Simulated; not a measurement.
# The complex V_O-H in CaO (Fm-3m) at charge +1, part 2 of 2

Wanted: the geometry of V_O-H at charge +1 in CaO (Fm-3m), and the states that it brings. We take a cell of 54 host atoms with 1 O taken out and 1 H put in.

Plane-wave PAW DFT, r2SCAN; relaxation and single points of a defect supercell at fixed charge in a uniform background.

So far: Starting point; Relaxation, r2SCAN.

## 2. Relaxation, r2SCAN (continued)

Level of this step: plane-wave PAW DFT, r2SCAN; relaxation of all atoms of a defect supercell at fixed charge in a uniform background; PAW set soft_1.

Relaxation path:

| step | energy less that of the first step (eV) | largest force component (eV/Å) |
| --- | --- | --- |
| 1 | 0.0000 | 4.4059 |
| 2 | -1.0830 | 0.8916 |
| 3 | -1.4068 | 0.4967 |
| 4 | -1.5819 | 0.3705 |
| 5 | -1.6671 | 0.1691 |
| 6 | -1.6812 | 0.0236 |
| 7 | -1.6785 | 0.0623 |
| 8 | -1.6819 | 0.0075 |
| 9 | -1.6821 | 0.0043 |
| 10 | -1.6821 | 0.0036 |
| 11 | -1.6821 | 0.0027 |
| 12 | -1.6821 | 0.0019 |

Relaxation step 7 was tried and not accepted.

The atoms that moved most (Å, from the sites as typed, ahead of the random displacement, the mean shift of all atoms taken out):

| atom | dx | dy | dz | length |
| --- | --- | --- | --- | --- |
| H54 | 0.001 | -0.690 | 0.000 | 0.690 |
| Ca46 | 0.005 | 0.101 | 0.003 | 0.102 |
| Ca34 | 0.088 | 0.018 | 0.005 | 0.090 |
| Ca50 | 0.005 | 0.016 | 0.088 | 0.089 |
| Ca28 | -0.005 | 0.010 | -0.088 | 0.089 |
| Ca44 | -0.088 | 0.008 | -0.005 | 0.089 |
| Ca32 | -0.005 | -0.076 | -0.003 | 0.076 |
| O16 | -0.016 | 0.031 | 0.000 | 0.035 |

The largest force component ends at 0.0019 eV/Å, within the tolerance of 0.02 eV/Å. The energy fell by 1.68 eV, counted from the randomly displaced start.

Neighbours of the ideal centre at the end:

| atom | distance (Å) |
| --- | --- |
| H54 | 0.012 |
| Ca32 | 2.474 |
| Ca28 | 2.483 |
| Ca34 | 2.483 |
| Ca44 | 2.489 |
| Ca50 | 2.489 |
| Ca46 | 2.499 |
| O16 | 3.355 |
| O31 | 3.362 |
| O12 | 3.362 |
| O10 | 3.364 |
| O43 | 3.369 |
| O26 | 3.371 |
| O24 | 3.374 |
| O39 | 3.376 |
| O22 | 3.377 |

Neighbours of the added atoms: H54: Ca34 2.49, Ca32 2.49, Ca50 2.49 Å.

## 3. Single point on the relaxed structure

The relaxed structure is kept and the sampling changed to a 2×2×2 shifted mesh. This run also reports how far each state near the gap is spread, and the spin density at the nuclei.

The sampling is now a 2×2×2 shifted mesh.

Contents of qp1_M2.point/input.yaml:

```yaml
crystal:
  checkpoint: "../qp1_M2.relax.run"
  host: checkpoint
total_charge: 1
basis:
  ecutwfc: 500
  xc_grid: 2
hamiltonian:
  xc: r2scan
  pseudopotentials: { kind: paw, paw: { folder: soft_1 } }
kpoints:
  mp_grid: { grid: [2, 2, 2], shift: [0.5, 0.5, 0.5] }
magnetization:
  spin_polarized: true
  initial_magnetization: 2
  spin_locking: { lock_magnetization: hard }
scf:
  occupations: { method: fermi_dirac, width: 0.01 }
  max_iter: 100
output:
  forces: true
  eigenvalues: true
  charged_corrections:
    epsilon: 3.85
    static_epsilon: 16.67
    defect_position: [0.5, 0.5, 0.5]
  eigenstates: { localisation: true }
  populations: true
  efg: {}
  band_densities: [{ bands: [v1, v1] }, { bands: [c1, c1] }]
  write_density: true
  write_potential: true
  volumetric_format: npy
checkpoint:
  read: "../qp1_M2.relax.run"
  write: "../qp1_M2.point.run"
  compress: false
  write_wavefunctions: false
  write_every: 100000
```

Launch:

```bash
> dft run input.yaml --threads 4 --pin off --max-ram 15073MiB --backend cpu --events-out ev --progress --plain --runs-dir out
```

Numbers of over 12 decimals in the logs are rounded to 6 here.

The program printed:

```text
[...]
crystal.checkpoint: the structure is that of <dir>, a `relax` run, at its step 12: its result, under r2scan at a charge of 1 e; 54 atoms read, 0 with a starting moment; crystal.structure_sha256 for this input is
[...]
Crystal: 54 atoms, lattice volume = 744.345 Å³
Basis set: ecut = 500 eV, 18883 PW (Γ), exchange–correlation on 150×150×150 points (8 copies of the dense FFT grid, shifted against one another)
Bands: 268, of which v1, the nominal top of the filled ones, is band 213 counted from 1 (212 counted from 0)
Symmetry: 1 space group operations
[...]
k-points: 4 of 8 (time reversal used)
[...]
Stability of the state it starts from, as read at its close in the collinear treatment: not read, because the mixer in use, unlike msr1, does not test its closes by its own steps (another_mixer); its run was given moments
Starting moments: Σ|m| = 2 μB on 54 of 54 sites; this step starts from the density that it was given
[...]
SCF iter   1: F=—  HF=-64090.944266 eV  |F-HF|=—  |Δ(HF+E_count)|=         —  Δρ=2.51e-3 (↑9.42e-4 ↓2.51e-3)  dr2=3.43e-2  dr2_τ=3.92e-4  dr2_m=1.19e-2  M=2.000 μB ∫|m|=2.008 μB  β_m=1.20  ethr=8.01e-6  ⟨swp⟩=19.1  Hψ=23374  notcnv=0  defer=61
[...]
spin=Collinear: Kerker preconditioning applied to the charge; magnetization (m = ρ↑ − ρ↓) channel mixes plain (no charge-response kernel on spin).
SCF iter   2: F=—  HF=-64090.956586 eV  |F-HF|=—  |Δ(HF+E_count)|=   1.23e-2  Δρ=1.34e-3 (↑1.01e-3 ↓1.34e-3)  dr2=2.87e-2  dr2_τ=1.02e-4  dr2_m=3.17e-4  M=2.000 μB ∫|m|=2.005 μB  β_m=1.20  ethr=8.01e-6  ⟨swp⟩=3.0  Hψ=3584  notcnv=0  defer=286  κ⁻¹=1.0e0(r=1)
[...]
SCF iter  12: F=-64090.958537 eV  HF=-64090.958537 eV  |F-HF|=3.62e-9  |Δ(HF+E_count)|=   1.69e-8  Δρ=6.78e-7 (↑6.45e-7 ↓6.78e-7)  dr2=5.03e-9  dr2_τ=2.10e-10  dr2_m=9.67e-11  M=2.000 μB ∫|m|=2.005 μB  ethr=4.36e-12  ⟨swp⟩=6.4  Hψ=9423  notcnv=0
SCF 1 converged in 12 iterations: F = -64090.958537 eV  dr2 = 5.03e-9
[...]
this state was not tested for a lower state beside it, because the mixer in use, unlike msr1, does not test its closes by its own steps (another_mixer; see scf.mixing.algorithm and scf.lower_state_search)
SCF converged after 12 iterations
Magnetization: 2.0000 μB (214.0000 up, 212.0000 down)
Absolute magnetization: 2.0074 μB (∫|ρ↑−ρ↓|, with the PAW one-centre terms)
[...]
Per-site moments (μB) at R_I (Å): [(0.016273, 0.991327), (0.054709, 0.986560), (0.012654, 0.986098), [... 51 left out ...]
Free energy (F): -64090.958537 eV
[...]
Internal energy: -64090.951002 eV  (E = F + TS)
E sigma→0 (E₀):  -64090.954769 eV
Entropy (-TS):   -0.007535 eV (-0.140 meV/atom)
Fermi energy:    9.574511 (↑ 12.019017, ↓ 7.140947) eV
[...]
--- Forces (eV/Å), atoms counted from 1 ---
  atom   1  Ca    -0.00014542     0.00249563     0.00085847
  atom   2  O     -0.03506826    -0.00627463    -0.00706813
  [... 9 atoms left out ...]
  atom  12  O     -0.02537117     0.00665943    -0.00016380
  [... 3 atoms left out ...]
  atom  16  O     -0.02729594     0.00102401     0.00462916
  [... 11 atoms left out ...]
  atom  28  Ca     0.03722142     0.02251956    -0.04386563
  [... 2 atoms left out ...]
  atom  31  O     -0.00091026     0.01567925    -0.01511133
  atom  32  Ca     0.03636489    -0.04398724     0.02068342
  [... 1 atom left out ...]
  atom  34  Ca     0.06138643    -0.03811340    -0.04013762
  [... 9 atoms left out ...]
  atom  44  Ca    -0.05964094     0.04102911     0.04099916
  [... 1 atom left out ...]
  atom  46  Ca    -0.03742335     0.04532238    -0.01836926
  [... 3 atoms left out ...]
  atom  50  Ca    -0.03927073    -0.01799799     0.04759671
  [... 3 atoms left out ...]
  atom  54  H     -0.00089070     0.00204092     0.00038773
  max |Σ_I F_I| component: 9.29e-2 eV/Å
--- PAW observables at the nuclei: V_zz in 10²¹ V/m², potentials from the cell's mean, atoms counted from 1 ---
  [... 22 lines on atoms farther from the defect left out ...]
  atom  12  O  V_zz =    -0.828212   η = 0.1654   by run symmetry: allowed
            electrostatic potential = -624.577464 V   contact ρ = 2155.379927 e/Å³   contact ρ_s (e/Å³): all electrons +0.024416, valence +0.084009
  [... 6 lines on atoms farther from the defect left out ...]
  atom  16  O  V_zz =    -0.825076   η = 0.1607   by run symmetry: allowed
[...]
atom  28  Ca V_zz =    +2.554425   η = 0.0261   by run symmetry: allowed
[...]
atom  31  O  V_zz =    -0.774725   η = 0.0515   by run symmetry: allowed
[...]
atom  32  Ca V_zz =    +2.545574   η = 0.0285   by run symmetry: allowed
[...]
atom  34  Ca V_zz =    +2.579992   η = 0.0229   by run symmetry: allowed
[...]
atom  44  Ca V_zz =    +2.594469   η = 0.0217   by run symmetry: allowed
[...]
atom  46  Ca V_zz =    +2.575816   η = 0.0258   by run symmetry: allowed
[...]
atom  50  Ca V_zz =    +2.559201   η = 0.0253   by run symmetry: allowed
[...]
atom  54  H  V_zz =    -0.009847   η = 0.0918   by run symmetry: allowed
[...]
--- Charged-cell corrections in eV (Makov–Payne, q = +1.000 e, ε = 3.850 of the electrons, 16.670 with the ions) ---
[...]
E_corr1          = +0.595995  (monopole, q²α_M/2εL)
  F Makov-Payne    = n/a  (the rows are of the electrons' constant alone; dft place-levels tells what screens the charge)
[...]
--- Band table (eV; the first three rows and the last of 8) ---
[...]
[... further k-points left out ...]
--- Löwdin populations: 54 sites ---
  site symbol       q [e]    m [muB]
     0     Ca      8.3290     0.0005
     1      O      7.3334     0.0571
  [... 9 atoms left out ...]
    11      O      7.3405     0.0398
  [... 3 atoms left out ...]
    15      O      7.3406     0.0396
  [... 11 atoms left out ...]
    27     Ca      8.3407     0.0012
  [... 2 atoms left out ...]
    30      O      7.3428     0.0359
    31     Ca      8.3407     0.0013
  [... 1 atom left out ...]
    33     Ca      8.3404     0.0012
  [... 9 atoms left out ...]
    43     Ca      8.3403     0.0011
  [... 1 atom left out ...]
    45     Ca      8.3407     0.0013
  [... 3 atoms left out ...]
    49     Ca      8.3407     0.0012
  [... 3 atoms left out ...]
    53      H      1.6572    -0.0015
  spilling = 0.019988 (of n_electrons = 426.000000)
--- Band densities, each state counted as filled ---
  window                                       electrons  max residual (eV)  cut levels
  bands: [v1, v1]                    1.000000 + 1.000000             3.5e-5           1
  bands: [c1, c1]                    1.000000 + 1.000000             1.8e-4           0
```

Elapsed: 4 min, on 4 threads of Arm Neoverse V2, shared host; peak memory 5.3 GiB.

The column dr2 measures how far the density is from self-consistency, as an energy; F and HF (Harris–Foulkes) agree once it is small.

Under r2SCAN at a 2×2×2 shifted mesh the largest force component on this structure is 0.07 eV/Å.

From eigenstates.tsv, first k-point; energies on the run's zero. The participation number counts the atoms that a state is spread over, of 54; bands count from 0.

| spin | band | energy (eV) | occupation | participation | largest share on | share |
| --- | --- | --- | --- | --- | --- | --- |
| down | 205 | 6.899 | 1.00 | 22.6 | O20 | 0.09 |
| down | 206 | 6.901 | 1.00 | 22.0 | O16 | 0.06 |
| down | 207 | 6.968 | 1.00 | 21.5 | O20 | 0.08 |
| down | 208 | 6.968 | 1.00 | 21.2 | O4 | 0.08 |
| down | 209 | 6.991 | 1.00 | 20.8 | O20 | 0.07 |
| down | 210 | 7.087 | 1.00 | 27.3 | O20 | 0.05 |
| down | 211 | 7.228 | 0.00 | 25.1 | O4 | 0.06 |
| down | 212 | 7.232 | 0.00 | 24.8 | O20 | 0.06 |
| down | 213 | 12.058 | 0.00 | 43.9 | Ca1 | 0.04 |
| down | 214 | 12.085 | 0.00 | 46.1 | Ca23 | 0.03 |
| down | 215 | 12.086 | 0.00 | 46.1 | Ca36 | 0.03 |
| up | 208 | 6.859 | 1.00 | 22.9 | O20 | 0.09 |
| up | 209 | 6.876 | 1.00 | 24.1 | O4 | 0.05 |
| up | 210 | 7.046 | 1.00 | 28.2 | O4 | 0.05 |
| up | 211 | 7.115 | 1.00 | 26.7 | O20 | 0.05 |
| up | 212 | 7.117 | 1.00 | 26.8 | O4 | 0.05 |
| up | 213 | 12.003 | 0.83 | 43.5 | Ca1 | 0.04 |
| up | 214 | 12.043 | 0.09 | 46.1 | Ca1 | 0.03 |
| up | 215 | 12.044 | 0.08 | 46.1 | Ca36 | 0.03 |
| up | 216 | 12.471 | 0.00 | 39.6 | H54 | 0.05 |
| up | 217 | 12.498 | 0.00 | 45.0 | Ca23 | 0.03 |
| up | 218 | 12.499 | 0.00 | 45.1 | Ca27 | 0.03 |

Löwdin populations of the atoms near the centre, and their excess over far atoms of the same element, which can also hold differences between inequivalent host sites (the log counts sites from 0):

| atom | distance from the centre (Å) | electrons | excess |
| --- | --- | --- | --- |
| H54 | 0.01 | 1.657 | - |
| Ca32 | 2.47 | 8.341 | 0.010 |
| Ca28 | 2.48 | 8.341 | 0.010 |
| Ca34 | 2.48 | 8.340 | 0.010 |
| Ca44 | 2.49 | 8.340 | 0.010 |
| Ca50 | 2.49 | 8.341 | 0.010 |
| Ca46 | 2.50 | 8.341 | 0.010 |
| O16 | 3.36 | 7.341 | 0.002 |

The largest moments in the atoms' spheres: O20 0.06, O35 0.06, O47 0.06, O4 0.06, O51 0.06, O8 0.06 μB.

Contact couplings A = (2/3) μ0 ge μB gN μN ρs / (2S h), for each element's most abundant magnetic isotope:

| atom | isotope | distance from the centre (Å) | contact spin density (e/Å³) | A (MHz) |
| --- | --- | --- | --- | --- |
| H54 | 1H | 0.01 | -0.00748 | -2.5 |
| O20 | 17O | 5.87 | 0.0467 | -2.1 |
| O35 | 17O | 5.86 | 0.0464 | -2.1 |
| O47 | 17O | 5.86 | 0.0464 | -2.1 |
| O4 | 17O | 5.87 | 0.0463 | -2.1 |
| O51 | 17O | 5.86 | 0.0462 | -2.1 |
| O8 | 17O | 5.87 | 0.0460 | -2.1 |
| Ca27 | 43Ca | 4.14 | -0.0851 | 1.9 |
| Ca52 | 43Ca | 4.15 | -0.0850 | 1.9 |
| Ca9 | 43Ca | 4.16 | -0.0835 | 1.9 |

Spin density in the ac plane at fractional y = 0.500, through the centre, with atoms of O and H within 0.45 Å of it.

Ten even steps from '_' (-0.003 e/Å³) to '@' (0.070 e/Å³), each cell a mean:
```
__________________________________________________________
__________________________..________________....__________
______..::..____________..--::____________..--**--________
______..++++..__________..==**--..__________::##@@--..____
________::==--..____________::**--____________..**%%--____
__________....________________..::..____________..--::..__
__________________________________________________________
__________________________________________________________
__________________________________________________________
______..____________________________________....__________
____..::--..________________________________::--..________
______..++==..______________________________..==++..______
________..++==..______________________________..==++..____
__________..::..________________________________..::..____
__________________________________________________________
__________________________________________________________
__________________________________________________________
____......______________....______________________________
____..==++..____________..--::______________..::::________
______--@@##::__________..--**--..__________..==**::______
________--%%**..____________::++--..__________..==--..____
__________::--..______________......______________..______
__________________________________________________________
__________________________________________________________
```
Columns run along a (10.2 Å), rows up along c (10.2 Å). Atoms in or near the plane, at fractional coordinates: O at (0.17, 0.17), O at (0.17, 0.50), O at (0.17, 0.83), O at (0.50, 0.17), O at (0.50, 0.83), O at (0.83, 0.17), O at (0.83, 0.50), O at (0.83, 0.83), H at (0.50, 0.50).

Valence density in the ac plane at fractional y = 0.500, through the centre, with atoms of O and H within 0.45 Å of it. It is the smooth field of the valence electrons, not physical close to the nuclei.

Ten steps, logarithmic in the rise over the least value, from '_' (0.0 e/Å³) to '@' (7.1 e/Å³), each cell a mean:
```
__....::....__________..::::..__________....::::..________
..::--====--::______..::==++==--..______..--==++==::..____
__::++##%%##++::____..--++##%%**==..____::==**%%%%++--..__
__::==##@@@@%%++::__..::++%%@@@@**--..__..--**@@@@%%++--__
__..::++%%@@%%**--..__..--##@@@@##++::____::==##@@@@##==..
____..::++****++--..____..--++****==::..____::==****++==::
________..------::..______..::------::________..::----::..
____________......______________....______________......__
__..::::....____________________________....::::..________
..::--++++--::________....::::..________::--==++==::..____
__::++##%%##++::______..::====--..______::==**%%##++--..__
__::==##@@@@%%++::____..::==**++--..____..--##@@@@%%++::__
__..::++%%@@%%**--..____..--++++==::______::++##@@%%**==..
____..::++****++--..______..::----::________::==****++--::
________..------::..__________......__________..::----::..
____________......________________________________......__
__..::::....__________..::::..__________..::::::..________
..::==++==--::______..--==++==--..______::--++++==::..____
..::++##%%##++::____..--**%%%%**==..____::==##%%%%++--..__
__::==##@@@@##==::____::++%%@@@@**--..__..==##@@@@%%++::__
__..--++%%@@%%**--..__..--**%%@@##++::____::++##@@%%**==..
____..::++****++--..____..--++****==::..____::==****++--..
________..------::..______..::------..________..::----::..
____________......______________....______________......__
```
Columns run along a (10.2 Å), rows up along c (10.2 Å). Atoms in or near the plane, at fractional coordinates: O at (0.17, 0.17), O at (0.17, 0.50), O at (0.17, 0.83), O at (0.50, 0.17), O at (0.50, 0.83), O at (0.83, 0.17), O at (0.83, 0.50), O at (0.83, 0.83), H at (0.50, 0.50).

Electrostatic potential energy in the ac plane at fractional y = 0.500, through the centre, with atoms of O and H within 0.45 Å of it. With pseudopotentials it is smooth inside the atoms' cores, unlike the true potential.

Ten even steps from '0' (-28 eV) to '9' (12 eV), each cell a mean:
```
99999999999999999999999999999
99999999999999999999999899999
99942589999972269999995237999
99930039999971005999995001799
99982016999995102999999400599
99998658999999756999999975799
99999999999999999999999999999
99999999999999999999999999999
99999999999999999999999999999
99999999999999999999999999999
99942489999998799999995238999
99930039999996249999995002899
99982017999999548999998400599
99998658999999999999999975899
99999999999999999999999999999
99999999999999999999999999999
99999999999999999999999999999
99999999999998999999999899999
99932489999972259999995137999
99930039999981005999995001899
99982017999996102999999400599
99998658999999866999999976899
99999999999999999999999999999
99999999999999999999999999999
```
Columns run along a (10.2 Å; values clipped at the 3rd and 97th percentile), rows up along c (10.2 Å). Atoms in or near the plane, at fractional coordinates: O at (0.17, 0.17), O at (0.17, 0.50), O at (0.17, 0.83), O at (0.50, 0.17), O at (0.50, 0.83), O at (0.83, 0.17), O at (0.83, 0.50), O at (0.83, 0.83), H at (0.50, 0.50).

From the caveats of place-levels on the r2SCAN run of this state at a 2×2×2 shifted mesh, each cut to its opening words:

- charge +1 (2 μB): it parts from the run at its places by a charge that spreads by about 4 Å along one vector (1.4 Å or more is wide), by its potential at epsilon 3.85, taken for [...]
- charge +1 (2 μB): its alignment with the host at atomic sites is doubtful: the cell is too small to show whether the defect's potential has decayed: take a larger one
- charge +1 (2 μB): its moments are held at its close (magnetization.spin_locking), by a field of 2.439 eV a Bohr magneton, and its energy and levels are of the state that this [...]
- charge +1 (2 μB): flagged: stability check not made

## 4. Results

```
charge                                                                 : +1
total moment                                                           : 2.00 μB, locked in the input
energy over the lowest state of this charge, uncorrected               : 4.65 eV
energy gained in the first finished relaxation of this state as set up : 1.68 eV, from the start as set up
largest displacement from the places given at the start                : 0.69 Å
atoms nearest to the centre                                            : H 0.01, Ca 2.47, Ca 2.48, Ca 2.48, Ca 2.49, Ca 2.49, Ca 2.50 Å
states at the filling edge                                             : filled in part
largest moment in an atom's sphere                                     : 0.06 μB on O20; 5 others come within a tenth of that
```

**Reading.** At charge +1 the cell relaxes by 1.68 eV from its start (a figure that depends in part on that start) in its first finished relaxation; after the last one (r2SCAN) atoms stand up to 0.69 Å from the places given at the start. place-levels (r2SCAN) holds charge +1 at 0 μB (lowest) and 2 μB (4.62 eV over the lowest), and puts (+2/+1) at 0.00 eV (with band filling) and (+1/0) at 4.23 eV (with band filling) above the valence top, with a gap of 4.20 eV. Another run of this charge, with another spin or start, lies 4.65 eV lower under r2SCAN at a 2×2×2 shifted mesh, so this is not the ground state. The energy fell by 1.682 eV from the randomly displaced start; against the sites as typed, H54 ends farthest off, by 0.69 Å, once the mean shift is taken out. Under r2SCAN at a 2×2×2 shifted mesh, some levels at the filling edge are filled in part, under a smearing of 0.01 eV. Under r2SCAN the spin or a carrier reads as spread out; as far as it is, those hyperfine couplings shrink as the cell grows and aren't those of a centre alone. Keep in mind: r2SCAN makes the gap too small and tends to spread out bound carriers.

[Logs are printed without paths, hosts, clocks, repeated set-up lines and the standing remarks that a program may print on its own settings, such as how far it seeks lower states.]

[Hosts, paths, dates, database ids (printed as entryN), source tags and the programs' standing remarks are cut or masked in the printed files.]

[A defect's name tells the site on which it was built; relaxed atoms can leave that site.]

[For some hosts the program warned that the k-mesh of the response run may be too coarse for force constants and the static dielectric constant; such warnings are not shown here.]
